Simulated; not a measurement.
# Ionic dielectric response of Mg₂NCl normal to the c axis, from formal and from Born charges

## Problem

An insulator's static permittivity sets the capacitance of a film and the strength with which the crystal screens a charged defect. Part of it comes from ions displaced by the field, and the quickest estimate of that part gives each ion its formal charge. This problem tests that choice for Mg₂NCl, space group R-3m with four atoms in the primitive cell, in a field normal to the c axis. The structure belongs to a database of computed crystals and need not be the stable polymorph; starting structures of one or more of the runs came from the Materials Project.

The frequencies, eigenvectors and Born charges are computed, not measured. In the atomic table, the columns headed "e" give the components $e_{\kappa j}$ of the unit eigenvectors along the field, for atom $\kappa$ and mode $j$. The symbol $e$ without indices is the elementary charge.

| quantity | symbol | value | unit | origin |
| --- | --- | --- | --- | --- |
| volume of the primitive cell | $\Omega$ | 55.504 | Å³ | computed [1] |
| electronic dielectric constant along this axis | $\varepsilon_\infty$ | 4.471 | – | computed [1] |
| transverse frequency of polar mode 1 | $\omega_1$ | 92.43 | cm⁻¹ | computed [1] |
| transverse frequency of polar mode 2 | $\omega_2$ | 460.9 | cm⁻¹ | computed [1] |

[1] Computed: unnamed code, DFT PBEsol, scalar-relativistic, plane waves, PAW.

Constants: $e$ = 1.6022×10⁻¹⁹ C; $u$ = 1.6605×10⁻²⁷ kg; $e^2/4\pi\varepsilon_0$ = 14.4 eV Å; $c$ = 2.9979×10⁸ m/s.

Atoms of the cell: mass (tabulated), formal charge (formal valence), Born charge along the axis, and the component along the axis of each mode's unit eigenvector of the mass-weighted matrix (computed: unnamed code, DFT PBEsol, scalar-relativistic, plane waves, PAW):

| atom | mass (u) | formal charge | Born charge | e, mode 1 | e, mode 2 |
| --- | --- | --- | --- | --- | --- |
| Mg | 24.30 | 2 | 1.981 | 0.381 | 0.328 |
| Mg | 24.30 | 2 | 1.981 | 0.381 | 0.328 |
| N | 14.01 | −3 | −2.744 | 0.268 | −0.886 |
| Cl | 35.45 | −1 | −1.217 | −0.799 | 0.015 |

The runs behind the computed values (settings):

| task | program | k mesh | cutoff | occupations | volume an atom (Å³) | gap on the mesh (eV) |
| --- | --- | --- | --- | --- | --- | --- |
| phonons by linear response | unnamed code | 9×9×9 | 420 eV | fixed | 13.876 | 2.36 |

(a) Derive the ionic part $\Delta\varepsilon$ of the static dielectric constant from the equations of motion of the ions.

(b) Evaluate it with formal charges.

(c) Evaluate it with Born charges, and add the electronic part.

(d) Explain the difference from the motion of the atoms in each mode.

## Ions driven by a static field

Let $s_\kappa$ be the shift of atom $\kappa$ along the field. For small shifts the restoring forces are linear (the harmonic approximation), and so is the dipole $Z_\kappa e s_\kappa$ that each shift makes. The site symmetries allow no dipole across the shift for motion along this axis. With $E$ the macroscopic field inside the crystal,

$$M_\kappa\ddot s_\kappa=-\sum_{\kappa'}C_{\kappa\kappa'}s_{\kappa'}+Z_\kappa eE .$$

The force constants $C_{\kappa\kappa'}$ are those at fixed $E$, so the transverse frequencies belong here. The normal coordinates $Q_j$ are defined by

$$s_\kappa=\sum_j\frac{e_{\kappa j}}{\sqrt{M_\kappa}}Q_j,\qquad \sum_\kappa e_{\kappa i}e_{\kappa j}=\delta_{ij},\qquad \sum_{\kappa'}\frac{C_{\kappa\kappa'}}{\sqrt{M_\kappa M_{\kappa'}}}e_{\kappa' j}=\omega_j^2e_{\kappa j}.$$

Inserting this, multiplying the equation of motion by $e_{\kappa j}/\sqrt{M_\kappa}$ and summing over atoms separates the modes:

$$\ddot Q_j=-\omega_j^2Q_j+p_jeE,\qquad p_j=\sum_\kappa\frac{Z_\kappa e_{\kappa j}}{\sqrt{M_\kappa}} .$$

In a static field $\ddot Q_j=0$, so $Q_j=p_jeE/\omega_j^2$. The polarization is the cell's dipole divided by its volume:

$$P=\frac{e}{\Omega}\sum_\kappa Z_\kappa s_\kappa=\frac{e}{\Omega}\sum_jp_jQ_j=\frac{e^2E}{\Omega}\sum_j\frac{p_j^2}{\omega_j^2}.$$

Division by $\varepsilon_0E$ gives

$$\Delta\varepsilon=\frac{e^2}{\varepsilon_0\Omega}\sum_j\frac{p_j^2}{\omega_j^2}.$$

Four atoms have four modes along this axis. One is the rigid translation, which feels no force because the charges sum to zero. In another the two Mg atoms move oppositely and their dipoles cancel. The two polar modes in the table are therefore the complete sum.

## Conversion to wavenumbers

With $p$ in $e/\sqrt{\mathrm u}$, $\Omega$ in Å³ and $\omega$ in cm⁻¹, the constants collect into

$$K=\frac{e^2}{\varepsilon_0\,\mathrm u\,\text{Å}^3(2\pi c)^2}.$$

Here $e^2/\varepsilon_0=4\pi\times14.4$ eV Å, 1 eV is $1.6022\times10^{-19}$ J, 1 Å² is $10^{-20}$ m², and $c=2.9979\times10^{10}$ cm/s:

$$K=\frac{4\pi\times14.4\times1.6022\times10^{-19}}{1.6605\times10^{-27}\times10^{-20}\times(2\pi\times2.9979\times10^{10})^2}=4.921\times10^{7}\ \text{cm}^{-2}\,\text{Å}^3\,\mathrm u/e^2 .$$

Division by the cell volume gives

$$\frac K\Omega=\frac{4.921\times10^7}{55.504}=8.866\times10^5\ \text{cm}^{-2}\,\mathrm u/e^2 .$$

## Response of rigid ions with formal charges

A point ion that moves rigidly carries its static charge with it, so $Z_\kappa$ is the formal charge. The two Mg atoms contribute equally:

$$p_1^{\rm f}=2\,\frac{2\times0.381}{\sqrt{24.30}}-\frac{3\times0.268}{\sqrt{14.01}}+\frac{1\times0.799}{\sqrt{35.45}}=0.229\ e/\sqrt{\mathrm u},$$

$$p_2^{\rm f}=2\,\frac{2\times0.328}{\sqrt{24.30}}+\frac{3\times0.886}{\sqrt{14.01}}-\frac{1\times0.015}{\sqrt{35.45}}=0.974\ e/\sqrt{\mathrm u}.$$

The ionic part is

$$\Delta\varepsilon^{\rm f}=8.866\times10^5\left(\frac{0.229^2}{92.43^2}+\frac{0.974^2}{460.9^2}\right)$$

$$=8.866\times10^5\,(6.138\times10^{-6}+4.466\times10^{-6})=9.40 .$$

## Response with Born charges

The Born charge is the dipole actually made per unit shift. It differs from the static charge when charge flows along stretching bonds or when electron clouds deform.

$$p_1^{\rm b}=2\,\frac{1.981\times0.381}{\sqrt{24.30}}-\frac{2.744\times0.268}{\sqrt{14.01}}+\frac{1.217\times0.799}{\sqrt{35.45}}=0.273\ e/\sqrt{\mathrm u},$$

$$p_2^{\rm b}=2\,\frac{1.981\times0.328}{\sqrt{24.30}}+\frac{2.744\times0.886}{\sqrt{14.01}}-\frac{1.217\times0.015}{\sqrt{35.45}}=0.910\ e/\sqrt{\mathrm u}.$$

Hence

$$\Delta\varepsilon^{\rm b}=8.866\times10^5\,(8.724\times10^{-6}+3.898\times10^{-6})=11.2 ,$$

and the static dielectric constant is

$$\varepsilon_s=\varepsilon_\infty+\Delta\varepsilon^{\rm b}=4.471+11.2=15.7 .$$

| quantity | this estimate | held against | unit | estimate less reference |
| --- | --- | --- | --- | --- |
| ionic part with formal charges, against the relaxed-ion response of the full calculation | 9.40 | 11.2 (a) | – | −1.80 (−16.1 %) |
| ionic part with Born charges, against the same | 11.2 | 11.2 (a) | – | 0 (+0.0 %) |

(a) Full calculation, as in [1].

The reference is the relaxed-ion response of the same PBEsol calculation. The program sums the same expression, so the agreement of the Born-charge line checks only the hand working. The formal charges fall short by 1.80, or 16.1 %. Since both estimates share frequencies and eigenvectors, this miss is due to the charges alone. It doesn't test a complete point-ion model, which would also have to supply its own frequencies.

## Chlorine against the rest, nitrogen against magnesium

The Born charges are not larger than the formal ones throughout. That of Cl is larger in magnitude, that of N is smaller, and that of Mg is almost unchanged. The two modes sort these changes.

In mode 1 the shifts $e_{\kappa1}/\sqrt{M_\kappa}$ of Mg and N are nearly equal, about 0.077 and 0.072 in units of $\mathrm u^{-1/2}$, while Cl moves the other way. If Mg and N moved exactly together by $s$, the sum rule on the charges would make the cell's dipole

$$-Z_{\rm Cl}\,e\,(s-s_{\rm Cl}).$$

The mode charge therefore follows the charge of Cl, and the larger Born charge raises the mode's term by a factor of about 1.4.

In mode 2 nitrogen moves against magnesium and Cl hardly moves. The mode charge follows that of N, and its term falls to about 0.87 of the formal value.

Formal charges thus make mode 1 too weak by about 2.3 in $\Delta\varepsilon$ and mode 2 too strong by about 0.5. The total looks somewhat better than the more important mode deserves. In crystals with strongly covalent polar bonds, Born charges can lie much further from the valences, and the formal estimate can then fail badly.

## The soft mode limits the accuracy

The limiting input is $\omega_1$. Mode 1 supplies about 70 % of $\Delta\varepsilon^{\rm b}$, and its term scales as $\omega_1^{-2}$, so a frequency 1 % lower raises the ionic part by about 1.4 %. An error of some 5 % is plausible for so low a mode at this level of theory; it would move $\Delta\varepsilon^{\rm b}$ by roughly 0.8. Thermal expansion and anharmonic shifts, absent from the static lattice, would act mainly through the same frequency. Clamping the cell does no harm to the linear response, because inversion symmetry forbids piezoelectric strain.

Wall times in the study that this comes from, which may hold more runs than are used here (PBEsol, Mg2NCl, 4 atoms, k-mesh 9×9×9, cutoff 420 eV), all on 2 threads of Arm Neoverse V2, shared host:

| run | runs | wall time |
| --- | --- | --- |
| cell relaxation | 2 | 4.2 to 14 s each |
| DFPT phonons | 1 | 3.1 min |
